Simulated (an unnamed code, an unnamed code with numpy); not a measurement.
# Carriers in TiO2, part 3 of 3

Aim: where do the bands of TiO2 have their extrema, how heavy are electrons and holes, and what Seebeck coefficient follows?

unnamed code; DFT PBEsol, scalar-relativistic, plane waves, PAW; PAW set soft_1.

So far, gap on the ground-state mesh (eV): step 2 (a first look on a coarse mesh) 2.26; step 3 (relaxation) 2.25; step 4 (tighter thresholds) 2.25; step 8 (effective masses) 2.25.

### Step 9. Boltzmann transport at constant relaxation time

The bands are interpolated by star functions and summed on a fine mesh. With rigid bands and one relaxation time τ, the Seebeck coefficient is free of τ and the conductivities scale with it.

This step: DFT PBEsol, scalar-relativistic, plane waves, PAW; PAW set soft_1 (unnamed code with numpy post-processing).

Numbers from this step:

```yaml
hole_density_of_states_mass_at_300_k: 4.1 m_e, all valleys
electron_density_of_states_mass_at_300_k: 3.24 m_e, all valleys; rough where light
gap_used: 2.250 eV
```

Rigid bands, constant relaxation time; rows that the mesh does not resolve are left out. Transport, by row, the first 40 of 48 rows:

```tsv
T (K)	doping (cm^-3, + holes)	mu - E_VBM (eV)	S x (uV/K)	S y (uV/K)	S z (uV/K)	sigma/tau x (1/(Ω m s))	sigma/tau y (1/(Ω m s))	sigma/tau z (1/(Ω m s))	kappa_e/tau x (W/(m K s))	kappa_e/tau y (W/(m K s))	kappa_e/tau z (W/(m K s))	S² sigma/tau x (W/(m K² s))	S² sigma/tau y (W/(m K² s))	S² sigma/tau z (W/(m K² s))	R_H, B along z (cm³/C)	Lorenz number (1e-8 V²/K²)	conductivity mass (m_e)	minority/majority carriers	mean S with tau ~ 1/DOS (uV/K)
300	-1.00e21	2.329	-137.3	-128.4	-203.6	1.33e19	1.02e19	2.64e18	7.43e13	6.83e13	2.20e13	2.50e11	1.69e11	1.10e11	-0.00602	2.1	3.23	1.60e-40	-62.6
300	-3.00e20	2.28	-217.5	-189.7	-250.2	4.31e18	3.74e18	7.78e17	2.56e13	2.46e13	8.24e12	2.04e11	1.34e11	4.87e10	-0.021	2.21	2.87	3.40e-39	-103.8
300	-1.00e20	2.245	-299.6	-265.2	-309.9	1.48e18	1.37e18	2.79e17	9.06e12	8.75e12	2.97e12	1.33e11	9.62e10	2.68e10	-0.0633	2.22	2.7	4.10e-38	-179.7
300	-3.00e19	2.211	-397.8	-361	-398.9	4.47e17	4.27e17	8.73e16	2.77e12	2.68e12	9.08e11	7.08e10	5.57e10	1.39e10	-0.211	2.2	2.64	5.00e-37	-276.7
300	-1.00e19	2.181	-490.7	-453.3	-489.2	1.50e17	1.44e17	2.95e16	9.29e11	8.98e11	3.04e11	3.60e10	2.96e10	7.06e9	-0.633	2.2	2.62	4.70e-36	-369.4
300	-3.00e18	2.15	-593.8	-556.2	-591.3	4.49e16	4.34e16	8.89e15	2.79e11	2.70e11	9.13e10	1.58e10	1.34e10	3.11e9	-2.11	2.2	2.61	5.30e-35	-472.5
300	-1.00e18	2.122	-688.3	-650.7	-685.6	1.50e16	1.45e16	2.97e15	9.32e10	9.00e10	3.04e10	7.09e9	6.13e9	1.39e9	-6.33	2.2	2.61	4.80e-34	-567
300	-1.00e17	2.062	-886.7	-849	-883.8	1.50e15	1.45e15	2.97e14	9.32e9	9.01e9	3.05e9	1.18e9	1.04e9	2.32e8	-63.3	2.2	2.61	4.80e-32	-765.3
300	1.00e17	0.1975	892.3	912	893.7	1.26e15	1.73e15	1.40e15	6.27e9	8.96e9	7.46e9	1.00e9	1.44e9	1.12e9	49	1.72	1.92	4.80e-32	851.2
300	1.00e18	0.138	693.9	713.6	695.3	1.26e16	1.73e16	1.40e16	6.27e10	8.96e10	7.46e10	6.08e9	8.81e9	6.79e9	4.9	1.72	1.92	4.80e-34	652.8
300	3.00e18	0.1095	599.3	619	600.8	3.78e16	5.19e16	4.21e16	1.88e11	2.69e11	2.24e11	1.36e10	1.99e10	1.52e10	1.63	1.72	1.92	5.30e-35	558.4
300	1.00e19	0.0782	495.6	515.3	497.3	1.26e17	1.73e17	1.40e17	6.28e11	8.97e11	7.45e11	3.10e10	4.60e10	3.47e10	0.49	1.72	1.92	4.70e-36	455.5
300	3.00e19	0.0491	401.3	420.9	403.4	3.78e17	5.21e17	4.20e17	1.89e12	2.70e12	2.23e12	6.09e10	9.23e10	6.84e10	0.163	1.72	1.92	5.10e-37	363
300	1.00e20	0.0158	298.8	318.1	302.2	1.26e18	1.75e18	1.39e18	6.38e12	9.06e12	7.43e12	1.12e11	1.77e11	1.27e11	0.0487	1.73	1.92	4.20e-38	266.2
300	3.00e20	-0.0187	208.1	225.6	213.3	3.71e18	5.37e18	4.12e18	1.97e13	2.79e13	2.24e13	1.61e11	2.73e11	1.88e11	0.016	1.76	1.92	3.70e-39	186.5
300	1.00e21	-0.071	119.5	127.8	123.7	1.17e19	1.86e19	1.34e19	7.00e13	1.01e14	7.76e13	1.67e11	3.04e11	2.05e11	0.00456	1.9	1.93	1.50e-40	113.3
600	-1.00e21	2.29	-199	-204.8	-273	1.13e19	8.98e18	3.67e18	9.17e13	9.00e13	4.07e13	4.47e11	3.77e11	2.74e11	-0.00617	1.55	3.53	3.90e-20	-137.3
600	-3.00e20	2.216	-297	-296.3	-370.6	3.56e18	2.89e18	1.05e18	2.90e13	2.95e13	1.28e13	3.14e11	2.54e11	1.44e11	-0.021	1.59	3.38	5.30e-19	-217
600	-1.00e20	2.156	-389.5	-386.3	-461.9	1.20e18	9.90e17	3.44e17	9.86e12	1.02e13	4.39e12	1.83e11	1.48e11	7.35e10	-0.0633	1.6	3.33	5.10e-18	-303.7
600	-3.00e19	2.092	-492.4	-488.2	-564.2	3.63e17	3.00e17	1.03e17	2.98e12	3.09e12	1.33e12	8.81e10	7.16e10	3.28e10	-0.211	1.61	3.31	5.80e-17	-404.5
600	-1.00e19	2.035	-586.8	-582.4	-658.5	1.21e17	1.00e17	3.43e16	9.96e11	1.03e12	4.45e11	4.18e10	3.40e10	1.49e10	-0.635	1.61	3.3	5.30e-16	-498.4
600	-3.00e18	1.973	-690.5	-685.9	-762.1	3.64e16	3.02e16	1.03e16	2.99e11	3.10e11	1.34e11	1.74e10	1.42e10	5.97e9	-2.12	1.61	3.3	5.90e-15	-601.8
600	-1.00e18	1.916	-785.1	-780.6	-856.7	1.21e16	1.00e16	3.43e15	9.97e10	1.03e11	4.46e10	7.49e9	6.12e9	2.51e9	-6.35	1.61	3.3	5.30e-14	-696.4
600	-1.00e17	1.797	-983.5	-979	-1055	1.21e15	1.00e15	3.43e14	9.97e9	1.03e10	4.46e9	1.17e9	9.63e8	3.81e8	-63.5	1.61	3.3	5.30e-12	-894.8
600	1.00e17	0.4546	971.3	974.7	970.4	1.20e15	1.81e15	1.35e15	1.17e10	1.57e10	1.22e10	1.13e9	1.72e9	1.27e9	44.9	1.52	1.94	5.30e-12	950.7
600	1.00e18	0.3355	772.9	776.3	772	1.20e16	1.81e16	1.35e16	1.17e11	1.57e11	1.22e11	7.14e9	1.09e10	8.04e9	4.49	1.52	1.94	5.30e-14	752.3
600	3.00e18	0.2787	678.2	681.6	677.4	3.58e16	5.44e16	4.05e16	3.52e11	4.73e11	3.65e11	1.65e10	2.53e10	1.86e10	1.5	1.52	1.94	5.90e-15	657.6
600	1.00e19	0.2162	574.5	577.9	573.7	1.19e17	1.81e17	1.35e17	1.17e12	1.58e12	1.22e12	3.94e10	6.05e10	4.44e10	0.448	1.52	1.94	5.30e-16	554
600	3.00e19	0.1589	480	483.2	479.1	3.58e17	5.44e17	4.04e17	3.53e12	4.74e12	3.65e12	8.25e10	1.27e11	9.29e10	0.149	1.52	1.94	5.80e-17	459.7
600	1.00e20	0.095	376.8	379.4	375.8	1.19e18	1.82e18	1.35e18	1.18e13	1.59e13	1.22e13	1.69e11	2.61e11	1.90e11	0.0447	1.53	1.94	5.10e-18	357.3
600	3.00e20	0.0331	283.6	284.8	282.1	3.56e18	5.46e18	4.03e18	3.59e13	4.85e13	3.69e13	2.86e11	4.43e11	3.21e11	0.0148	1.55	1.94	5.10e-19	265.9
600	1.00e21	-0.0471	184.9	181.4	181.3	1.17e19	1.83e19	1.33e19	1.24e14	1.71e14	1.27e14	4.01e11	6.02e11	4.38e11	0.00429	1.62	1.95	3.20e-20	169.7
900	-1.00e21	2.232	-234.5	-244.9	-300.6	9.19e18	7.58e18	3.96e18	8.59e13	8.33e13	4.57e13	5.05e11	4.55e11	3.57e11	-0.00675	1.15	4.08	3.80e-13	-186.5
900	-3.00e20	2.131	-336.2	-344.8	-404	2.87e18	2.37e18	1.16e18	2.66e13	2.63e13	1.39e13	3.25e11	2.82e11	1.90e11	-0.0225	1.16	3.96	4.70e-12	-280.4
900	-1.00e20	2.043	-430.3	-438.1	-498.4	9.70e17	8.01e17	3.85e17	8.95e12	8.93e12	4.66e12	1.80e11	1.54e11	9.56e10	-0.0676	1.16	3.92	4.30e-11	-371.9
900	-3.00e19	1.949	-533.8	-541.3	-602	2.92e17	2.41e17	1.15e17	2.70e12	2.70e12	1.40e12	8.32e10	7.07e10	4.17e10	-0.225	1.16	3.91	4.90e-10	-474.4
900	-1.00e19	1.863	-628.4	-635.8	-696.6	9.75e16	8.06e16	3.84e16	8.99e11	9.00e11	4.68e11	3.85e10	3.26e10	1.86e10	-0.676	1.16	3.91	4.40e-9	-568.7
900	-3.00e18	1.77	-732.1	-739.5	-800.4	2.93e16	2.42e16	1.15e16	2.70e11	2.70e11	1.40e11	1.57e10	1.32e10	7.37e9	-2.25	1.16	3.9	4.90e-8	-672.4
900	-1.00e18	1.685	-826.7	-834.2	-895	9.76e15	8.06e15	3.84e15	9.00e10	9.01e10	4.68e10	6.67e9	5.61e9	3.07e9	-6.76	1.16	3.9	4.40e-7	-767
900	-1.00e17	1.506	-1025	-1032	-1093	9.76e14	8.06e14	3.84e14	9.39e9	9.60e9	5.13e9	1.03e9	8.59e8	4.58e8	-67.6	1.24	3.9	4.40e-5	-965.1
```

Mean of the diagonal. Seebeck coefficient against p-type doping:

```tsv
p-type doping (cm^-3)	300 K (μV/K)	600 K (μV/K)	900 K (μV/K)
1.0e17	899	972	1008
1.0e18	701	774	810
3.0e18	606	679	715
1.0e19	503	575	611
3.0e19	408	481	517
1.0e20	306	377	413
3.0e20	216	284	318
1.0e21	124	182	215
```

The density of states has structure finer than the step of the table below, so its rows give means over 0.2 eV, whole bins alone (the curve runs from -1.5 to 3.74 eV). Peaks (eV: height): -1.24: 14.4, -1.14: 14.3, -0.82: 10.2, 2.72: 11.8, 2.94: 17.3, 3.38: 16.5, 3.62: 15.7.

Table of density of states by energy, zero at the valence-band maximum; means over each step:

```tsv
energy (eV)	density of states (states/eV/cell)
-1.4	10.8
-1.2	13.4
-1.0	9.67
-0.8	8.80
-0.6	6.34
-0.4	3.98
-0.2	2.62
0.0	0.867
0.2	0
0.4	0
0.6	0
0.8	0
1.0	0
1.2	0
1.4	0
1.6	0
1.8	0
2.0	0
2.2	0.134
2.4	4.32
2.6	9.42
2.8	9.67
3.0	12.4
3.2	7.27
3.4	13.6
3.6	11.7
```

Settings: bands on 8×6×6 points, 607 star functions (5 a point), sums on 40×40×33; no shift of the gap.

The thermal density-of-states mass of electrons, 3.2 mₑ, differs from 2.3 mₑ from the curvature and the valley count: higher valleys or non-parabolic bands add states within kT.

### Step 10. Results

* gap: 2.250 eV, indirect
* valence-band maximum: Γ
* conduction-band minimum: Y
* electron masses (mₑ): 1.24, 1.52, 6.68
* hole masses along [100], from the top branch down (mₑ): 0.921, 0.615
* hole masses along [001], from the top branch down (mₑ): 29.7, 0.776
* Seebeck coefficient at 300 K, n-type 1e19 cm⁻³ (x, y, z): -491, -453, -489 µV/K
* Seebeck coefficient at 300 K, p-type 1e19 cm⁻³ (x, y, z): 496, 515, 497 µV/K

What this shows: TiO2 has an indirect gap of 2.25 eV at this level, from Γ to Y, with conductivity masses of 1.9 mₑ (from the curvature) for electrons and 1.9 mₑ (thermal average) for holes. The thermal electron mass at 300 K is 2.6 mₑ, far from the curvature value, so the band is not a simple parabola over kT or further valleys take part. The conduction valley is strongly anisotropic: its heaviest mass is 5.4 times its lightest. A second conduction valley lies only 0.205 eV higher and fills at high doping or temperature. At 1e20 cm⁻³ and 300 K the power factor over τ is larger for holes, by a factor of 1.6; equal relaxation times are assumed, which favours heavy bands. Between 1e17 and 1e18 cm⁻³ the Seebeck coefficient of holes falls by 198 µV/K, the (k/e) ln 10 = 198 µV/K a decade of a non-degenerate gas. At 300 K and 1e18 cm⁻³ the electrons give a Lorenz number of 2.20e-8 V²/K², against 1.86e-8 for one parabolic band: non-parabolic or further bands raise it, and so does an edge that the interpolation resolves poorly, so the value is rough. Semilocal functionals usually give gaps that are too small, and light masses that are too light along with them. The PAW files were made for PBE, whichever functional acts on the valence electrons.

Wall times in the study that this comes from, which may hold more runs than are used here (unnamed code, PBEsol, TiO2, 12 atoms, cutoff 600 eV), all on 4 threads of Intel Xeon 6975P-C (Granite Rapids), shared host:

| run | k-mesh | dense mesh | runs | wall time |
| --- | --- | --- | --- | --- |
| SCF | 4×4×4 | – | 1 | 3.1 s |
| cell relaxation | 6×6×6 | – | 2 | 31 to 52 s each |
| SCF, dense-mesh levels and bands, from a saved state | 6×6×6 | 8×6×6 | 1 | 16 s |
| SCF and states at listed k-points, from a saved state | 6×6×6 | – | 3 | 8.4 to 19 s each |

Each time is that of one step. Some steps read the files of earlier runs, which need not all be listed here.

[Launcher and loader lines and one remark on files are left out of these logs.]

[Logs are printed without paths, hosts, clocks, repeated set-up lines and the standing remarks that a program may print on its own settings, such as how far it seeks lower states.]

[Hosts, paths, dates, database ids (printed as entryN), source tags and the programs' standing remarks are cut or masked in the printed files.]
